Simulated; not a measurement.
## From LDA to G0W0: ZnSiAs2 (I-42d)

How far does one-shot GW move the LDA gap of ZnSiAs2 (I-42d)?

Calculated with an electronic-structure code; LDA, then G0W0 on it, plane waves, PAW.

## 1. The structure

The structure is tetragonal, space group I-42d (No. 122). The conventional cell has a = 5.607 Å, b = 5.607 Å, c = 10.939 Å, α = 90.00°, β = 90.00°, γ = 90.00°. Nearest to Zn lie 4 As at 2.45 Å. Nearest to Si lie 4 As at 2.37 Å. As has 2 Si at 2.37 Å and 2 Zn at 2.45 Å nearest. Farther neighbours are not listed.

The cell and positions are those that the Materials Project relaxed with its own functionals (PBE, PBE+U or r2SCAN), kept fixed.

The logs state that the PAW files were generated under PBE.

## 2. Bands along the symmetry lines

Levels along a band path and on the mesh show where this functional puts the band edges.

This step: DFT, LDA, plane waves, PAW; PAW set soft_1.

Input file input.yaml:

```yaml
crystal:
  lattice:
    - [-2.8034814401, 2.8034814401, 5.4693400406]
    - [2.8034814401, -2.8034814401, 5.4693400406]
    - [2.8034814401, 2.8034814401, -5.4693400406]
  atoms:
    - { symbol: Zn, position: [0.0, 0.0, 0.0] }
    - { symbol: Zn, position: [0.75, 0.25, 0.5] }
    - { symbol: Si, position: [0.5, 0.5, 0.0] }
    - { symbol: Si, position: [0.25, 0.75, 0.5] }
    - { symbol: As, position: [0.875, 0.86220828, 0.48720828] }
    - { symbol: As, position: [0.13779172, 0.625, 0.01279172] }
    - { symbol: As, position: [0.61220828, 0.125, 0.98720828] }
    - { symbol: As, position: [0.375, 0.38779172, 0.51279172] }
kpoints:
  mp_grid: { grid: [6, 6, 6] }
  band_path:
    path:
      - [[0.0, 0.0, 0.0], [0.0, 0.0, 0.5], [0.25, 0.25, 0.25], [0.0, 0.5, 0.0], [0.0, 0.0, 0.0], [0.5, 0.5, -0.5], [0.3156849, 0.6843151, -0.3156849]]
      - [[-0.3156849, 0.3156849, 0.3156849], [0.0, 0.0, 0.0]]
      - [[0.0, 0.0, 0.5], [-0.1313698, 0.1313698, 0.5]]
      - [[0.5, 0.5, -0.1313698], [0.5, 0.5, -0.5]]
    npoints: 10
hamiltonian:
  xc: lda
  pseudopotentials: { kind: paw, paw: { folder: soft_1 }, xc_functional: pbe }
scf:
  occupations: { method: fermi_dirac, width: 0.02 }
  n_extra_bands: 6
output:
  eigenvalues: true
```

Started as:

```bash
$ dft run input.yaml --threads 24 --pin off --max-ram 82944MiB --backend cuda --events-out ev --progress --plain --runs-dir out --devices 1 --max-vram 78GiB
```

Numbers of over 12 decimals in the logs are rounded to 6 here.

The program printed:

```text
scf.n_extra_bands = 6 over 46 filled bands (N_el = 92.0): the run solves 52 bands
GPUs: using 1 of 1 available (devices: 1).
Engine: dft, aarch64-unknown-linux-gnu
Pseudopotentials: kind: paw
Pseudopotential: Zn, paw, valence charge 12, recommended cutoff 420 eV (normal), soft_1/Zn.paw
Pseudopotential: Si, paw, valence charge 4, recommended cutoff 420 eV (normal), soft_1/Si.paw
Pseudopotential: As, paw, valence charge 15, recommended cutoff 420 eV (normal), soft_1/As.paw
Functional definition: SPW92
  exchange = slater_x
  correlation = pw_c
device memory: the entry about to start is reckoned to put 3.7 GiB on a device that reports 178.9 GiB free (of which the cap on the GPU budget leaves the run 78.0 GiB)
GPU FFT provider: cuFFT
GPU libraries: cuBLAS 13.8.1, cuFFT 12.4.0, cuSOLVER 12.3.2
GPU matrix products: emulated (plane waves: as basis.precision tells), large ones in fixed point in workspaces of 1.00 GiB
Crystal: 8 atoms, lattice volume = 171.945 Å³
Basis set: ecut = 420 eV, 3387 PW (Γ)
Bands: 52, of which v1, the nominal top of the filled ones, is band 46 counted from 1 (45 counted from 0)
Symmetry: 8 space group operations
Space group: I-42d (ITA 122), of the structure as read, at distance tolerance 5.6e-5 Å
k-points: 30 of 216 (time reversal used)
Non-local potential: Zn, projectors of the file, l = 0: 2, l = 1: 2, l = 2: 3, l = 3: 1
Non-local potential: Si, projectors of the file, l = 0: 2, l = 1: 2, l = 2: 1
Non-local potential: As, projectors of the file, l = 0: 2, l = 1: 2, l = 2: 3, l = 3: 1
PAW form: soft (Blöchl's): semilocal exchange-correlation on the pseudo side does not see the compensation charge
PAW frozen core: Zn, regenerated for the run's functional, and the local potential with it (the file was generated under x = pbe(κ = 0.804, μ = 0.219515), c = pbe(β = 0.066725))
PAW frozen core: Si, regenerated for the run's functional, and the local potential with it (the file was generated under x = pbe(κ = 0.804, μ = 0.219515), c = pbe(β = 0.066725))
PAW frozen core: As, regenerated for the run's functional, and the local potential with it (the file was generated under x = pbe(κ = 0.804, μ = 0.219515), c = pbe(β = 0.066725))
PAW one-centre angular grid: Zn, 590 points (default); XC on 64 Gauss nodes
PAW one-centre angular grid: Si, 110 points (default); XC on 64 Gauss nodes
PAW one-centre angular grid: As, 590 points (default); XC on 64 Gauss nodes
Initial density: superposition of atomic densities (chi_scale 0.1, normalization cell, long waves kept (reshape's long-wave potential 0.02 eV rms))
Initial wavefunctions: pseudopotential atomic-orbital guess
GPU buffer pool allocated for 110592 grid points (all kernels)
GPU transforms: local potential and band sums: pruned to the plane-wave sphere, on 45×45×45
Functional: x = slater, c = lda
SCF iter   1: F=—  HF=-26806.521106 eV  |F-HF|=—  |Δ(HF+E_count)|=         —  Δρ=3.88e-2  dr2=2.09e0  ethr=3.10e-3  ⟨swp⟩=8.0  Hψ=6817  notcnv=0
preconditioner: auto → Resta (q_TF=auto, 2.458 Å⁻¹)  ε∞=5.9  [insulator: Δε(μ)=1.034 eV  Ē_g=9.193 eV  σ=0.020 eV  W_gap=1.00  n_scr=36 (ndim 8)  ℏωp=20.4 eV  f_vac=0.000  D(μ)=0.00/eV (n_scr^D=0)  ε∞_Penn≈5.9]
SCF iter   2: F=—  HF=-26806.112444 eV  |F-HF|=—  |Δ(HF+E_count)|=   4.09e-1  Δρ=2.03e-2  dr2=6.31e-1  ethr=2.28e-3  ⟨swp⟩=2.0  Hψ=2492  notcnv=0  defer=30
SCF iter   3: F=—  HF=-26806.025899 eV  |F-HF|=—  |Δ(HF+E_count)|=   8.65e-2  Δρ=1.38e-2  dr2=2.01e-1  ethr=6.86e-4  ⟨swp⟩=2.2  Hψ=2345  notcnv=0  defer=30
SCF iter   4: F=—  HF=-26805.925342 eV  |F-HF|=—  |Δ(HF+E_count)|=   1.01e-1  Δρ=3.28e-3  dr2=1.33e-2  ethr=2.18e-4  ⟨swp⟩=3.0  Hψ=2754  notcnv=0  defer=30
SCF iter   5: F=—  HF=-26805.924824 eV  |F-HF|=—  |Δ(HF+E_count)|=   5.17e-4  Δρ=4.41e-4  dr2=4.51e-4  ethr=1.44e-5  ⟨swp⟩=2.1  Hψ=2315  notcnv=0  defer=30
SCF iter   6: F=—  HF=-26805.925073 eV  |F-HF|=—  |Δ(HF+E_count)|=   2.48e-4  Δρ=2.65e-4  dr2=1.10e-4  ethr=4.90e-7  ⟨swp⟩=2.0  Hψ=2888  notcnv=0  defer=30
SCF iter   7: F=—  HF=-26805.924886 eV  |F-HF|=—  |Δ(HF+E_count)|=   1.87e-4  Δρ=7.00e-5  dr2=9.17e-6  ethr=1.20e-7  ⟨swp⟩=2.0  Hψ=2910  notcnv=0  defer=30
SCF iter   8: F=—  HF=-26805.925029 eV  |F-HF|=—  |Δ(HF+E_count)|=   1.43e-4  Δρ=3.30e-5  dr2=7.73e-7  ethr=9.97e-9  ⟨swp⟩=2.0  Hψ=2910  notcnv=0  defer=30
SCF iter   9: F=-26805.925030 eV  HF=-26805.925030 eV  |F-HF|=4.56e-9  |Δ(HF+E_count)|=   9.46e-7  Δρ=5.87e-6  dr2=3.75e-8  ethr=1.09e-10  ⟨swp⟩=9.8  Hψ=5388  notcnv=0
SCF 1 converged in 9 iterations: F = -26805.925030 eV  dr2 = 3.75e-8
  greatest PAW one-centre occupation: 0.999 electrons in one spin orbital (limit 2), on the As atom at site 6 (counted from 0), in its partial waves of l = 2
device memory: the entry about to start is reckoned to put 9.8 GiB on a device that reports 182.5 GiB free (of which the cap on the GPU budget leaves the run 78.0 GiB)
NSCF: frozen V_eff on 94 k-points, pencils in batches of 32, up to order 232
SCF converged after 9 iterations
Free energy (F): -26805.925030 eV
Harris-Foulkes:  -26805.925030 eV  (|F-HF|=4.56e-9)
Internal energy: -26805.925030 eV  (E = F + TS)
E sigma→0 (E₀):  -26805.925030 eV
Fermi energy:    7.841203 eV
--- Per-component energies (eV) ---
  E_band       = -1049.407038
  E_kinetic    = 771.201311
  E_local      = -13281.523122  (includes V_loc(G=0)·N_el)
  E_nonlocal   = 129.371352
  E_hartree    = 6573.868503
  E_xc         = -549.151896
  E_vxc        = -496.384560  (∫ρ·V_xc dr)
  E_paw        = -12347.789680  (= ΣΔE_a)
  E_vpaw       = -1319.816115  (= ΣTr[D̂ρ^β])
  E_aug_tail   = -0.000472  (compensation charges beyond the density's cutoff)
  E_ewald      = -8113.484890
  E_core_change = 11.583865  (= ΣΔE_core)
  E_smearing   = -0.000000  (= −TS)
  E_closure    = 0.000000  (closes the sum)
  Σ components = -26805.925030   (vs F -26805.925030, Δ=0.00e0)
--- Band table (eV; the first three rows and the last of 30) ---
  k-point 0: bands = [... 42 lower, 4.9623, 7.2385, 7.2385, 7.3706, 8.3118, 8.4414, 9.0090, 10.3086, ... 2 higher]
  k-point 1: bands = [... 42 lower, 5.1708, 5.6474, 6.6810, 7.1483, 8.8436, 9.3442, 10.1480, 10.4132, ... 2 higher]
  k-point 2: bands = [... 42 lower, 5.5160, 5.6281, 6.2610, 6.9080, 9.2706, 9.4579, 9.6996, 10.5090, ... 2 higher]
  k-point 29: bands = [... 42 lower, 5.4363, 5.4363, 6.1679, 6.1679, 8.6108, 8.6108, 8.7937, 8.7937, ... 2 higher]
```

Wall time 1.6 s (1 × NVIDIA GB200 (shared by 2 runs) with 24 threads of Arm Neoverse V2, shared host); peak memory 1.1 GiB.

The column dr2 measures how far the density is from self-consistency, as an energy; F and HF (Harris–Foulkes) agree once it is small.

This step gave:

- filled bands: 46
- gap: 0.9412 eV
- valence top at: Γ
- conduction bottom at: Γ
- least direct gap: 0.9412 eV

Over mesh and path the gap is 0.941 eV, direct, at k = Γ.

Electronic bands along the path, in eV, zero at the top of the highest nominally filled band:

| point | band 43 | band 44 | band 45 | band 46 | band 47 | band 48 | band 49 | band 50 |
| --- | --- | --- | --- | --- | --- | --- | --- | --- |
| Γ | -2.41 | -0.13 | -0.13 | 0.00 | 0.94 | 1.07 | 1.64 | 2.94 |
| halfway | -2.03 | -1.63 | -1.24 | -0.33 | 1.71 | 2.15 | 2.64 | 3.37 |
| X | -1.14 | -1.14 | -0.64 | -0.64 | 1.12 | 1.12 | 2.64 | 2.64 |
| halfway | -1.14 | -1.14 | -0.86 | -0.86 | 1.48 | 1.48 | 2.54 | 2.54 |
| P | -1.13 | -1.13 | -1.02 | -1.02 | 1.99 | 1.99 | 2.26 | 2.26 |
| halfway | -1.83 | -1.53 | -1.21 | -1.04 | 2.01 | 2.24 | 2.57 | 3.21 |
| N | -2.34 | -1.80 | -1.53 | -0.88 | 2.38 | 2.50 | 2.60 | 3.61 |
| halfway | -2.38 | -1.84 | -0.86 | -0.38 | 2.08 | 2.21 | 2.35 | 2.77 |
| Γ | -2.41 | -0.13 | -0.13 | 0.00 | 0.94 | 1.07 | 1.64 | 2.94 |
| halfway | -2.14 | -1.67 | -0.78 | -0.78 | 1.30 | 2.09 | 2.11 | 2.32 |
| M | -1.93 | -1.93 | -1.20 | -1.20 | 1.24 | 1.24 | 1.42 | 1.42 |
| halfway | -2.27 | -1.62 | -1.56 | -1.03 | 1.12 | 1.73 | 1.96 | 1.97 |
| S | -2.28 | -2.06 | -1.12 | -0.69 | 1.38 | 2.39 | 2.61 | 2.70 |
| jump to S0 | -2.28 | -2.06 | -1.12 | -0.69 | 1.38 | 2.39 | 2.61 | 2.70 |
| halfway | -2.25 | -1.72 | -1.05 | -0.70 | 2.03 | 2.65 | 2.85 | 2.91 |
| Γ | -2.41 | -0.13 | -0.13 | 0.00 | 0.94 | 1.07 | 1.64 | 2.94 |
| jump to X | -1.14 | -1.14 | -0.64 | -0.64 | 1.12 | 1.12 | 2.64 | 2.64 |
| halfway | -1.17 | -1.17 | -0.78 | -0.78 | 1.23 | 1.23 | 2.87 | 2.87 |
| R | -1.25 | -1.25 | -1.04 | -1.04 | 1.54 | 1.54 | 3.15 | 3.15 |
| jump to G | -1.25 | -1.25 | -1.04 | -1.04 | 1.54 | 1.54 | 3.15 | 3.15 |
| halfway | -1.76 | -1.76 | -1.33 | -1.33 | 1.68 | 1.68 | 2.32 | 2.32 |
| M | -1.93 | -1.93 | -1.20 | -1.20 | 1.24 | 1.24 | 1.42 | 1.42 |

## 3. The quasiparticle correction

G0W0 replaces the xc potential by a self-energy built once from the orbitals of the start. Levels are corrected in the window of bands that the input names, at points of the mesh.

This step: G0W0 on LDA, plane waves, PAW; PAW set soft_1.

input.yaml, the sections that differ from step 2:

```yaml
kpoints:
  mp_grid: { grid: [4, 4, 4] }
scf:
  occupations: { method: fixed }
gw:
  n_empty_bands: 942
  ecut_chi: 180.0
  qp_bands: [v2, c2]
  qp_kpoints: band_edges
  screening: { model: contour_deformation }
# crystal, hamiltonian: as in step 2
# output: removed
```

The program printed:

```text
GPUs: using 1 of 1 available (devices: 1).
[...]
Crystal: 8 atoms, lattice volume = 171.945 Å³
Basis set: ecut = 420 eV, 3387 PW (Γ)
Bands: 56, of which v1, the nominal top of the filled ones, is band 46 counted from 1 (45 counted from 0)
Symmetry: 8 space group operations
[...]
k-points: 13 of 64 (time reversal used)
[...]
SCF iter   1: F=—  HF=-26806.511109 eV  |F-HF|=—  |Δ(HF+E_count)|=         —  Δρ=3.88e-2  dr2=2.10e0  ethr=3.10e-3  ⟨swp⟩=5.0  Hψ=2572  notcnv=0  defer=95
[...]
SCF iter   9: F=-26805.912185 eV  HF=-26805.912185 eV  |F-HF|=7.62e-9  |Δ(HF+E_count)|=   6.09e-7  Δρ=4.23e-6  dr2=2.26e-8  ethr=1.09e-10  ⟨swp⟩=12.0  Hψ=3451  notcnv=0
SCF 1 converged in 9 iterations: F = -26805.912185 eV  dr2 = 2.26e-8
[...]
NSCF: frozen V_eff on 13 k-points
[...]
SCF converged after 9 iterations
[...]
k-point 12: bands = [... 42 lower, 5.4370, 5.4370, 6.1688, 6.1688, 8.6110, 8.6110, 8.7941, 8.7941, ... 6 higher]
--- G₀W₀: contour deformation, 7 samples at zero and on the imaginary axis and 1 off it, 64 q-points, 942 empty bands' worth ---
  eigenvalues of the whole cell's RPA ε∞ on this k-mesh (on a slab, of 1 + 4πα/V) = 15.9652, 15.9652, 17.7763; static W/v taken at q = 0 is 0.060578
  gw.qp_kpoints: band_edges: 8 of 13 stored k-points solved, in 1 pass; an edge of the gap read off the rows below is read off those points alone
    valence top: of the k-points left out ik 10 came nearest to being solved in a further pass, in band 46 (counted from 1, as in the quasiparticle table): it holds the edge there only if its correction is more favourable than any solved in that band by at least 0.685 eV; those differ by 0.050 eV
    conduction bottom: of the k-points left out ik 10 came nearest to being solved in a further pass, in band 47 (counted from 1, as in the quasiparticle table): it holds the edge there only if its correction is more favourable than any solved in that band by at least 0.571 eV; those differ by 0.355 eV
    ik  band        ε_KS         Σx   Σc(E_QP)       V_xc       Z   E_QP_lin       E_QP  E_QP is
     0    45      7.2395   -17.2277     0.9555   -15.8795  0.7616     6.8434     6.8468  root
     0    46      7.3720   -17.2848     0.9651   -15.9250  0.7614     6.9740     6.9774  root
     0    47      8.3123   -11.4139    -4.0182   -15.9383  0.7699     8.8245     8.8184  root
     0    48      8.4416    -7.2454    -3.7645   -11.1577  0.7767     8.5898     8.5894  root
     1    45      6.1358   -16.2909     1.3977   -14.4884  0.7475     5.7266     5.7311  root
     1    46      7.0379   -17.0527     1.0613   -15.5890  0.7593     6.6318     6.6355  root
     1    47      9.0850    -7.8177    -3.9407   -11.9614  0.7716     9.2890     9.2881  root
     1    48      9.5227   -10.0949    -4.1611   -14.5876  0.7567     9.8571     9.8544  root
     2    45      6.7274   -17.0272     1.2953   -15.3086  0.7551     6.2997     6.3042  root
     2    46      6.7274   -17.0272     1.2953   -15.3086  0.7551     6.2997     6.3042  root
     2    47      8.4876    -9.8309    -3.8512   -14.0148  0.7699     8.8226     8.8203  root
     2    48      8.4876    -9.8309    -3.8512   -14.0148  0.7699     8.8226     8.8203  root
     3    45      6.5106   -16.3222     1.1172   -14.8120  0.7556     6.1138     6.1176  root
     3    46      6.9930   -16.8326     1.0341   -15.4076  0.7584     6.5986     6.6020  root
     3    47      9.4464    -8.0570    -4.0687   -12.3263  0.7647     9.6479     9.6470  root
     3    48      9.5846   -10.2678    -4.1763   -14.7973  0.7572     9.9408     9.9377  root
     6    45      6.7338   -16.9657     1.2038   -15.3480  0.7563     6.3157     6.3198  root
     6    46      6.7988   -16.8678     1.1573   -15.3048  0.7564     6.3892     6.3931  root
     6    47      8.8711    -9.6710    -3.9492   -13.9488  0.7673     9.2021     9.1997  root
     6    48      9.1764    -8.4586    -3.9405   -12.6055  0.7672     9.3837     9.3828  root
     8    45      6.5878   -16.2879     1.0757   -14.8193  0.7565     6.1912     6.1949  root
     8    46      6.5878   -16.2879     1.0757   -14.8193  0.7565     6.1912     6.1949  root
     8    47      8.6676    -7.4628    -3.8110   -11.4586  0.7755     8.8530     8.8523  root
     8    48      9.4607    -9.1159    -4.0157   -13.3650  0.7600     9.6955     9.6942  root
     9    45      5.7668   -16.2819     1.5563   -14.3045  0.7442     5.3402     5.3456  root
     9    46      6.7935   -16.8030     1.1266   -15.2751  0.7570     6.3885     6.3923  root
     9    47      8.8503    -7.9832    -3.8491   -12.0086  0.7698     9.0273     9.0267  root
     9    48      9.1458    -8.0157    -3.9432   -12.1528  0.7691     9.3406     9.3398  root
    12    45      6.1688   -16.4531     1.5097   -14.5021  0.7492     5.7220     5.7275  root
    12    46      6.1688   -16.4531     1.5097   -14.5021  0.7492     5.7220     5.7275  root
    12    47      8.6110    -7.6502    -3.7540   -11.5557  0.7752     8.7628     8.7624  root
    12    48      8.6110    -7.6502    -3.7540   -11.5557  0.7752     8.7628     8.7624  root
```

Elapsed: 39 s, on 1 × NVIDIA GB200 (shared by 2 runs) with 24 threads; peak memory 3.9 GiB.

This step gave:

| Item | Value |
| --- | --- |
| bands summed | 988 |
| RPA ε∞ on this mesh (eigenvalues) | 15.97, 15.97, 17.78 |
| plane waves in the screening matrix | 951 |
| q-points in the mesh | 64 |
| G0W0 gap over the corrected points | 1.612 eV |
| k of the valence top | 0, 0, 0 |
| k of the conduction bottom | 0, 0, 0 |
| starting gap on the mesh | 0.9403 eV |
| Z at the valence top | 0.7614 |
| Z at the conduction bottom | 0.7767 |
| least direct G0W0 gap over the corrected points | 1.612 eV |

Over 8 of 13 irreducible mesh points the G0W0 gap is 1.612 eV, direct, at k = Γ. The LDA gap of this run on the mesh is 0.940 eV. Other states bound it: the two that bound the G0W0 gap lie 1.070 eV apart in LDA, so state for state the correction is 1.612 − 1.070 = +0.542 eV, while gap against gap it is 1.612 − 0.940 = +0.672 eV. The start of this run differs from the step before in mesh (6×6×6 and 4×4×4).

Labels follow the order of the start: v1 is the top filled band, c1 the lowest empty one; levels that stay degenerate share a row, the window can cut a multiplet, doubted levels are not marked in this list, bands outside the window were not corrected, and the list may be a part of the corrected levels. The levels before and after the correction (eV, zero at the valence-band top of each column):

|  | conduction bottom | valence top |
| --- | --- | --- |
| Kohn-Sham | 0.94 | 0.00 |
| G0W0 | 1.61 | 0.00 |

|  | level | occupation | energy (eV) |
| --- | --- | --- | --- |
| Kohn-Sham | Γ v2 | 2 | -0.133 |
| Kohn-Sham | Γ v1 | 2 | 0.000 |
| Kohn-Sham | Γ c1 | 0 | 0.940 |
| Kohn-Sham | Γ c2 | 0 | 1.070 |
| G0W0 | Γ v2 | 2 | -0.131 |
| G0W0 | Γ v1 | 2 | 0.000 |
| G0W0 | Γ c1 | 0 | 1.841 |
| G0W0 | Γ c2 | 0 | 1.612 |

The parts of the quasiparticle energy for the two states that bound the G0W0 gap, in eV on the run's own scale (QP = start + Σx + Σc − Vxc, with Σc at the quasiparticle energy):

| edge | k | band | start | Σx | Σc | Vxc | Z | QP |
| --- | --- | --- | --- | --- | --- | --- | --- | --- |
| valence top | Γ | 46 | 7.372 | −17.285 | 0.965 | −15.925 | 0.761 | 6.977 |
| conduction bottom | Γ | 48 | 8.442 | −7.245 | −3.764 | −11.158 | 0.777 | 8.589 |

[end of part 1 of 2]

[Paths, hosts, dates, memory and timing lines, banners, echoed tables and standing remarks are left out of the program output.]

[Logs are printed without paths, hosts, clocks, repeated set-up lines and the standing remarks that a program may print on its own settings, such as how far it seeks lower states.]

[Runs of the session that timed out or met a known fault of the program may be left out.]

[Cells called generated may have been cut or substituted from an entry of the Crystallography Open Database or the Materials Project.]

[Hosts, paths, dates, database ids (printed as entryN), source tags and the programs' standing remarks are cut or masked in the printed files.]

[Where an RPA ε∞ is given, it is that of the G0W0 mesh and is not shown converged in it. Names of k-points follow the symmetry that the program found, which can be lower than the space group named. Band edges on a path are those of the sampled points; other points can move an edge, and change direct to indirect where valleys lie close.]

[Hybrid gaps are those of their k-mesh and are not shown converged in it.]
